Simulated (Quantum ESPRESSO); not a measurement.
# Angle-resolved view of monolayer AsP, part 2 of 10

Wanted: the bands by layer, the work function or ionisation potential, and valence spectra of monolayer AsP.

Quantum ESPRESSO 7.5; DFT, PBEsol, plane waves, ultrasoft GBRV pseudopotentials, scalar-relativistic (the session's first sound run).

So far. Step 2 (The crystal that the slab is cut from): The run ends at a pressure of -2.27 GPa, with forces up to 0.061 eV/Å.

## 3. Relaxing the atoms

System of this step: AsP. The cell holds 4 atoms: 2 As and 2 P. Cell: a = 3.513 Å, b = 4.651 Å, c = 17.386 Å, α = 90.0°, β = 90.0°, γ = 90.0°. It derives from AsP. How the cell was made: sheets cut from a layered crystal; 1 sheet. Regions: L1, 2 atoms (1 P and 1 As); L2, 2 atoms (1 As and 1 P). Vacuum lies along c.

The cut or typed positions aren't at rest, and spectra shift with geometry, so the relaxation comes first. A dispersion term is on.

Contents of relax.in:

```
&control
  calculation = 'vc-relax'
  prefix = 'pes'
  outdir = './tmp'
  pseudo_dir = './pp'
  tprnfor = .true.
  nstep = 45
  forc_conv_thr = 0.00117
/
&system
  ibrav = 0
  nat = 4
  ntyp = 2
  ecutwfc = 40.0
  ecutrho = 200.0
  occupations = 'smearing'
  nbnd = 18
  smearing = 'fd'
  degauss = 0.00147
  vdw_corr = 'dft-d3'
  dftd3_version = 4
/
&electrons
  conv_thr = 2.4e-08
  mixing_beta = 0.3
  electron_maxstep = 120
  mixing_mode = 'local-TF'
/
&ions
/
&cell
  cell_dofree = '2Dxy'
/
ATOMIC_SPECIES
As 74.9216 as_pbesol_v1.uspp.F.UPF
P 30.9738 p_pbesol_v1.5.uspp.F.UPF
CELL_PARAMETERS angstrom
 3.513324000 0.000000000 0.000000000
 0.000000000 4.651367065 0.000000000
 0.000000000 0.000000000 17.386144487
ATOMIC_POSITIONS crystal
As 0.000000000 0.358874771 0.568622014
P 0.500000000 0.015123834 0.561504372
P 0.500000000 0.887781227 0.438495628
As 0.000000000 0.544030291 0.431377986
K_POINTS automatic
6 6 1 0 0 0
```

Started as:

```
$ OMP_NUM_THREADS=1 mpirun -n 4 pw.x -nk 4 -in relax.in > relax.out
```

Output:

```text
[banner, memory and clock lines left out]
Program PWSCF v.7.5 starts

          URL

     Message from routine setup:
     using ibrav=0 with symmetry is DISCOURAGED, use correct ibrav instead

     G-vector sticks info

     bravais-lattice index     =            0
     lattice parameter (alat)  =       6.6392  a.u.
     unit-cell volume          =    1917.3381 (a.u.)^3
     number of atoms/cell      =            4
     number of atomic types    =            2
     number of electrons       =        20.00
     number of Kohn-Sham states=           18
     kinetic-energy cutoff     =      40.0000  Ry
     charge density cutoff     =     200.0000  Ry
     scf convergence threshold =      2.4E-08
     mixing beta               =       0.3000
     number of iterations used =            8  local-TF  mixing
     energy convergence thresh.=      1.0E-04
     force convergence thresh. =      1.2E-03
     press convergence thresh. =      5.0E-01
     Exchange-correlation= SLA  PW   PSX  PSC
                           (   1   4  10   8   0   0   0)
     nstep                     =           45

     celldm(1)=   6.639220  celldm(2)=   0.000000  celldm(3)=   0.000000
     celldm(4)=   0.000000  celldm(5)=   0.000000  celldm(6)=   0.000000

     crystal axes: (cart. coord. in units of alat)
               a(1) = (   1.000000   0.000000   0.000000 )
               a(2) = (   0.000000   1.323922   0.000000 )
               a(3) = (   0.000000   0.000000   4.948631 )

     reciprocal axes: (cart. coord. in units 2 pi/alat)
               b(1) = (  1.000000  0.000000  0.000000 )
               b(2) = (  0.000000  0.755331  0.000000 )
               b(3) = (  0.000000  0.000000  0.202076 )

     PseudoPot. # 1 for As read from file:
     ./pp/as_pbesol_v1.uspp.F.UPF
     Pseudo is Ultrasoft + core correction, Zval =  5.0
     Generated by new atomic code, or converted to UPF format
     Using radial grid of  875 points,  6 beta functions with:
                l(1) =   0
                l(2) =   0
                l(3) =   1
                l(4) =   1
                l(5) =   2
                l(6) =   2
     Q(r) pseudized with  8 coefficients,  rinner =    1.300   1.300   1.300
                                                       1.300   1.300

     PseudoPot. # 2 for P  read from file:
     ./pp/p_pbesol_v1.5.uspp.F.UPF
     Pseudo is Ultrasoft + core correction, Zval =  5.0
     Generated by new atomic code, or converted to UPF format
     Using radial grid of  903 points,  6 beta functions with:
                l(1) =   0
                l(2) =   0
                l(3) =   1
                l(4) =   1
                l(5) =   2
                l(6) =   2
     Q(r) pseudized with  8 coefficients,  rinner =    1.300   1.300   1.300
                                                       1.300   1.300

     atomic species   valence    mass     pseudopotential
     As                5.00    74.92160     As( 1.00)
     P                 5.00    30.97380     P ( 1.00)

      2 Sym. Ops. (no inversion) found

   Cartesian axes

     site n.     atom                  positions (alat units)
         1        As     tau(   1) = (   0.0000000   0.4751222   2.8139006  )
         2        P      tau(   2) = (   0.5000000   0.0200228   2.7786780  )
         3        P      tau(   3) = (   0.5000000   1.1753531   2.1699531  )
         4        As     tau(   4) = (   0.0000000   0.7202537   2.1347305  )

     DFT-D3 Dispersion Correction (3-body terms):
       Reference C6 values for interpolation:

         atom   Coordination number   C6
         P          0.000           383.38
         P          0.995           361.25
         P          2.010           351.11
         P          2.986           303.38
         As         0.000           525.90
         As         0.989           508.38
         As         1.979           482.50
         As         2.971           448.57

       Values used:

         atom   Coordination number  R0_AB[au]  C6      C8
         As         3.579            3.461    448.58  34550.41
         P          3.501            3.309    303.40  16808.02
         P          3.501            3.309    303.40  16808.02
         As         3.579            3.461    448.58  34550.41

         Molecular C6 ( Ry / a.u.^6 ) =      5958.97

     number of k points=    16  Fermi-Dirac smearing, width (Ry)=  0.0015
                       cart. coord. in units 2pi/alat
        k(    1) = (   0.0000000   0.0000000   0.0000000), wk =   0.0555556
        k(    2) = (   0.0000000   0.1258886   0.0000000), wk =   0.1111111
        k(    3) = (   0.0000000   0.2517772   0.0000000), wk =   0.1111111
        k(    4) = (   0.0000000  -0.3776657   0.0000000), wk =   0.0555556
        k(    5) = (   0.1666667   0.0000000   0.0000000), wk =   0.1111111
        k(    6) = (   0.1666667   0.1258886   0.0000000), wk =   0.2222222
        k(    7) = (   0.1666667   0.2517772   0.0000000), wk =   0.2222222
        k(    8) = (   0.1666667  -0.3776657   0.0000000), wk =   0.1111111
        k(    9) = (   0.3333333   0.0000000   0.0000000), wk =   0.1111111
        k(   10) = (   0.3333333   0.1258886   0.0000000), wk =   0.2222222
        k(   11) = (   0.3333333   0.2517772   0.0000000), wk =   0.2222222
        k(   12) = (   0.3333333  -0.3776657   0.0000000), wk =   0.1111111
        k(   13) = (  -0.5000000   0.0000000   0.0000000), wk =   0.0555556
        k(   14) = (  -0.5000000   0.1258886   0.0000000), wk =   0.1111111
        k(   15) = (  -0.5000000   0.2517772   0.0000000), wk =   0.1111111
        k(   16) = (  -0.5000000  -0.3776657   0.0000000), wk =   0.0555556

     Dense  grid:    91457 G-vectors     FFT dimensions: (  30,  40, 150)

     Smooth grid:    65537 G-vectors     FFT dimensions: (  27,  36, 135)

     Initial potential from superposition of free atoms

     starting charge      19.9992, renormalised to      20.0000

     negative rho (up, down):  1.315E-04 0.000E+00
     Starting wfcs are   16 randomized atomic wfcs +    2 random wfcs

     per-process dynamical memory:    76.1 Mb

     Self-consistent Calculation

     iteration #  1     ecut=    40.00 Ry     beta= 0.30
     Davidson diagonalization with overlap
     ethr =  1.00E-02,  avg # of iterations =  5.8

     Threshold (ethr) on eigenvalues was too large:
     Diagonalizing with lowered threshold

     Davidson diagonalization with overlap
     ethr =  2.96E-04,  avg # of iterations =  3.6

     negative rho (up, down):  6.890E-06 0.000E+00

     total energy              =    -110.94435420 Ry
[...]
Gradient error          =      7.6E-03 Ry/Bohr
     Cell gradient error     =      4.7E+00 kbar

     number of scf cycles    =  13
     number of bfgs steps    =  12

     enthalpy           old  =    -110.9417769594 Ry
     enthalpy           new  =    -110.9421674234 Ry

     CASE: enthalpy          _new < enthalpy          _old

     new trust radius        =       0.0947041193 bohr
     new conv_thr            =       0.0000000009 Ry

     new unit-cell volume =   1770.21217 a.u.^3 (   262.31838 Ang^3 )
     density =      1.34069 g/cm^3

CELL_PARAMETERS (angstrom)
   3.468548690   0.000000000   0.000000000
   0.000000000   4.349883652   0.000000000
   0.000000000   0.000000000  17.386144487

ATOMIC_POSITIONS (crystal)
As               0.0000000000        0.3736711535        0.5700281496
P                0.5000000000        0.0050023005        0.5619332906
P                0.5000000000        0.8979029669        0.4380666929
As               0.0000000000        0.5292337021        0.4299718668

     XML data file
     NEW-OLD atomic charge density approx. for the potential
     New effective cutoffs (rho, wfc):  226.53   45.69

[...]
per-process dynamical memory:    97.7 Mb

     Self-consistent Calculation

[...]
total energy              =    -110.94267096 Ry
[...]
iteration #  3     ecut=    40.00 Ry     beta= 0.30
     Davidson diagonalization with overlap
     ethr =  1.43E-07,  avg # of iterations =  2.4

[...]
total energy              =    -110.94267587 Ry
     estimated scf accuracy    <       0.00000098 Ry

     iteration #  4     ecut=    40.00 Ry     beta= 0.30
     Davidson diagonalization with overlap
     ethr =  4.90E-09,  avg # of iterations =  6.2

[...]
total energy              =    -110.94267759 Ry
     estimated scf accuracy    <       0.00000069 Ry

     iteration #  5     ecut=    40.00 Ry     beta= 0.30
     Davidson diagonalization with overlap
     ethr =  3.43E-09,  avg # of iterations =  1.6

     negative rho (up, down):  1.804E-04 0.000E+00

     total energy              =    -110.94267760 Ry
     estimated scf accuracy    <       0.00000035 Ry

     iteration #  6     ecut=    40.00 Ry     beta= 0.30
     Davidson diagonalization with overlap
     ethr =  1.77E-09,  avg # of iterations =  1.2

     negative rho (up, down):  2.057E-04 0.000E+00

     total energy              =    -110.94267755 Ry
     estimated scf accuracy    <       0.00000017 Ry

     iteration #  7     ecut=    40.00 Ry     beta= 0.30
     Davidson diagonalization with overlap
     ethr =  8.70E-10,  avg # of iterations =  2.2

     negative rho (up, down):  2.106E-04 0.000E+00

     total energy              =    -110.94267758 Ry
     estimated scf accuracy    <       0.00000001 Ry

     iteration #  8     ecut=    40.00 Ry     beta= 0.30
     Davidson diagonalization with overlap
     ethr =  6.84E-11,  avg # of iterations =  5.1

     negative rho (up, down):  2.284E-04 0.000E+00

     total energy              =    -110.94267756 Ry
     estimated scf accuracy    <          8.2E-09 Ry

     iteration #  9     ecut=    40.00 Ry     beta= 0.30
     Davidson diagonalization with overlap
     ethr =  4.12E-11,  avg # of iterations =  2.2

     negative rho (up, down):  2.321E-04 0.000E+00

     total energy              =    -110.94267756 Ry
     estimated scf accuracy    <          1.1E-09 Ry

     iteration # 10     ecut=    40.00 Ry     beta= 0.30
     Davidson diagonalization with overlap
     ethr =  5.74E-12,  avg # of iterations =  3.9

     negative rho (up, down):  2.369E-04 0.000E+00

     End of self-consistent calculation

[...]
k = 0.0000 0.1346 0.0000 (  8186 PWs)   bands (ev):

[...]
k = 0.0000 0.2692 0.0000 (  8226 PWs)   bands (ev):

[...]
k = 0.0000-0.4038 0.0000 (  8238 PWs)   bands (ev):

[...]
k = 0.1688 0.0000 0.0000 (  8183 PWs)   bands (ev):

[...]
k = 0.1688 0.1346 0.0000 (  8183 PWs)   bands (ev):

[...]
k = 0.1688 0.2692 0.0000 (  8208 PWs)   bands (ev):

[...]
k = 0.1688-0.4038 0.0000 (  8206 PWs)   bands (ev):

[...]
k = 0.3376 0.0000 0.0000 (  8200 PWs)   bands (ev):

[...]
4.3582   4.8005

          k = 0.3376 0.1346 0.0000 (  8168 PWs)   bands (ev):

[...]
4.5490   4.6186

          k = 0.3376 0.2692 0.0000 (  8163 PWs)   bands (ev):

[...]
5.0932   5.7832

          k = 0.3376-0.4038 0.0000 (  8196 PWs)   bands (ev):

[...]
5.5613   5.7152

          k =-0.5065 0.0000 0.0000 (  8210 PWs)   bands (ev):

   -13.2328 -13.1695 -10.9029 -10.1135  -5.3593  -4.5793  -3.6921  -3.3481
    -3.2817  -2.6159   0.1623   0.2663   0.4669   0.5408   1.7823   2.3813
     5.3850   5.8945

          k =-0.5065 0.1346 0.0000 (  8174 PWs)   bands (ev):

   -13.1435 -13.0668 -10.8910 -10.0906  -5.7283  -5.3262  -4.3125  -4.0532
    -2.7466  -2.4797   0.2244   0.3673   1.6960   2.1240   2.2210   2.4849
     4.8766   5.3555

          k =-0.5065 0.2692 0.0000 (  8194 PWs)   bands (ev):

   -12.9423 -12.8268 -10.9072 -10.0864  -6.2008  -6.1660  -5.1940  -4.9232
    -2.7205  -2.6251   1.3747   1.5972   2.3661   2.6403   4.2221   4.3753
     4.5239   5.2078

          k =-0.5065-0.4038 0.0000 (  8184 PWs)   bands (ev):

   -12.8264 -12.6808 -10.9485 -10.1164  -6.4081  -6.1685  -5.8013  -5.3844
    -2.7660  -2.5333   1.2199   1.7109   3.5617   3.7367   4.7262   5.1292
     5.1759   5.7537

     the Fermi energy is    -0.6653 ev

!    total energy              =    -110.94267755 Ry
     estimated scf accuracy    <          6.5E-10 Ry
     smearing contrib. (-TS)   =      -0.00000265 Ry
     internal energy E=F+TS    =    -110.94267490 Ry

     The total energy is F=E-TS. E is the sum of the following terms:
     one-electron contribution =    -269.89498130 Ry
     hartree contribution      =     139.27292584 Ry
     xc contribution           =     -74.17840387 Ry
     ewald contribution        =      93.91399099 Ry
     DFT-D3 Dispersion         =      -0.05620655 Ry

     convergence has been achieved in  10 iterations

     negative rho (up, down):  2.369E-04 0.000E+00

     Forces acting on atoms (cartesian axes, Ry/au):

     atom    1 type  1   force =     0.00000000   -0.00206021   -0.00852894
     atom    2 type  2   force =     0.00000000    0.00109538   -0.00345949
     atom    3 type  2   force =     0.00000000   -0.00109662    0.00345973
     atom    4 type  1   force =     0.00000000    0.00206145    0.00852870

     Total force =     0.013428     Total SCF correction =     0.000058

     Computing stress (Cartesian axis) and pressure

     negative rho (up, down):  2.369E-04 0.000E+00
          total   stress  (Ry/bohr**3)                   (kbar)     P=       -2.22
   0.00001309   0.00000000   0.00000000            1.93        0.00        0.00
   0.00000000  -0.00002739  -0.00000284            0.00       -4.03       -0.42
   0.00000000  -0.00000284  -0.00003094            0.00       -0.42       -4.55

     Energy error            =      5.1E-04 Ry
     Gradient error          =      8.5E-03 Ry/Bohr
     Cell gradient error     =      4.0E+00 kbar

     number of scf cycles    =  14
     number of bfgs steps    =  13

     enthalpy           old  =    -110.9421674234 Ry
     enthalpy           new  =    -110.9426775545 Ry

     CASE: enthalpy          _new < enthalpy          _old

     new trust radius        =       0.1432565819 bohr
     new conv_thr            =       0.0000000012 Ry

     new unit-cell volume =   1754.20886 a.u.^3 (   259.94693 Ang^3 )
     density =      1.35292 g/cm^3

CELL_PARAMETERS (angstrom)
   3.496721445   0.000000000   0.000000000
   0.000000000   4.275829473   0.000000000
   0
```

It took 6.2 min on 4 MPI ranks of Arm Neoverse V2, shared host; 25 min of CPU time.

The steps of the relaxation:

```csv
step,energy less that of the first step (eV),largest force (eV/Å),volume (Å³)
1,0.0000,0.2318,284.12
2,-0.0109,0.1649,282.95
3,-0.0204,0.1132,281.66
4,-0.0315,0.0949,279.72
5,-0.0431,0.1641,276.77
6,-0.0520,0.2627,272.52
7,-0.0564,0.2496,270.49
8,-0.0620,0.1777,268.54
9,-0.0682,0.0189,266.14
10,-0.0707,0.0678,265.65
11,-0.0735,0.1234,265.31
12,-0.0774,0.1695,264.76
13,-0.0827,0.2053,263.83
14,-0.0896,0.2256,262.32
15,-0.0977,0.2119,259.95
16,-0.1033,0.1124,256.96
17,-0.1049,0.0459,254.57
18,-0.1024,0.0345,249.98
19,-0.1053,0.0396,253.46
20,-0.1055,0.0141,253.02
21,-0.1044,0.0143,253.02
```

```csv
cell as run,before,after,change
a (Å),3.513,3.534,+0.6 %
b (Å),4.651,4.118,-11.5 %
```

The atoms that moved most (Å, along periodic axes as changes of fractional coordinates times the final cell, across vacuum about the mean position):

```csv
atom,dx,dy,dz,length
As1,0.000,0.094,0.029,0.098
As4,0.000,-0.094,-0.029,0.098
P2,0.000,-0.071,0.010,0.072
P3,0.000,0.071,-0.010,0.072
```

Final coordinates:

```cif
data_structure
_symmetry_space_group_name_H-M 'P 1'
_symmetry_Int_Tables_number 1
_cell_length_a 3.5338
_cell_length_b 4.1183
_cell_length_c 17.3861
_cell_angle_alpha 90.000
_cell_angle_beta 90.000
_cell_angle_gamma 90.000
_cell_volume 253.02
loop_
_atom_site_label
_atom_site_type_symbol
_atom_site_fract_x
_atom_site_fract_y
_atom_site_fract_z
_atom_site_occupancy
As1 As 0.00000 0.38162 0.57027 1
P2 P 0.50000 0.99778 0.56208 1
P3 P 0.50000 0.90512 0.43792 1
As4 As 0.00000 0.52129 0.42973 1
```

This step gave:

* free energy: -1509.4668 eV
* Fermi energy: -0.3773 eV
* pressure: 0.006 GPa

The relaxation ends with a largest force of 0.014 eV/Å.

(Continued in part 3 of 10.)

[Logs are printed without paths, hosts, clocks, repeated set-up lines and the standing remarks that a program may print on its own settings, such as how far it seeks lower states.]

[Hosts, paths, dates, database ids (printed as entryN), source tags and the programs' standing remarks are cut or masked in the printed files.]

[Maps of the electrostatic potential energy from the unnamed code leave out the sawtooth potential of an applied field or a dipole correction, so their vacuum need not be flat; work functions include it.]
